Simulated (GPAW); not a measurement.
## CdI2 (P-3m1): ε∞ against the local-field cutoff

The size of the dielectric matrix of CdI2 (P-3m1) is raised step by step, on the same bands. x, y and z are the Cartesian axes of the input cell.

Cell: a, b, c = 4.244, 4.244, 6.859 Å (primitive vectors), 3 atoms.

Method: GPAW 26.7.0, PBE, RPA, k-mesh 9×9×5, Lorentzian half width 0.15 eV.

Launch of the response step: `OMP_NUM_THREADS=1 python df.py`. The series took 13.5 min in all, its band step included, on 1 thread of Arm Neoverse V2 (shared host).

```
cutoff (eV)  time of the step (s)  ε∞ along x
         10                    37      5.9645
         20                    37      5.2509
         40                    38      5.2195
         60                    40      5.1761
        100                    52      5.1574
        150                   102           ?
```

The number of plane waves grows as cutoff^(3/2); a common extrapolation takes the result as linear in its inverse.

Working, on the rows shown:

| x = cutoff^(−3/2) (eV^−3/2) | y = ε∞ |
| --- | --- |
| 0.0316228 | 5.9645 |
| 0.0111803 | 5.2509 |
| 0.00395285 | 5.2195 |
| 0.00215166 | 5.1761 |
| 0.001 | 5.1574 |

Means: x̄ = 0.0099815, ȳ = 5.3537. Σ(x − x̄)(y − ȳ) = 0.01706, Σ(x − x̄)² = 0.0006481. Slope = 0.01706 / 0.0006481 = 26.32; intercept = ȳ − slope · x̄ = 5.091. The line misses the rows shown by at most 0.13.

Question: Predict the last column of the withheld row from the fit.

Answer: At x = 0.00054433 the line gives y = 5.1053. The run gave 5.1501, so the extrapolation is off by 0.045, 6 % of the range in the table. The law describes these rows poorly: it misses even the rows shown by over a tenth of the range.

Refitted with all rows, the slope is 25.83 and the intercept 5.1025. The line reaches 5.103 at infinite cutoff, 0.9 % from the last run, while the last two runs differ by 0.14 %. ε∞ moves in steps as shells of reciprocal vectors enter, so the limit is good only to about the larger of these. The cell comes from an older database entry, whose edges can be off by a per cent or so. Excitons are left out; PBE gaps are as a rule too small. The values come from a sum over the points of one k-mesh and carry its error, which grows as the direct gap shrinks. Spin-orbit coupling is left out.

[Logs are printed without paths, hosts, clocks, repeated set-up lines and the standing remarks that a program may print on its own settings, such as how far it seeks lower states.]
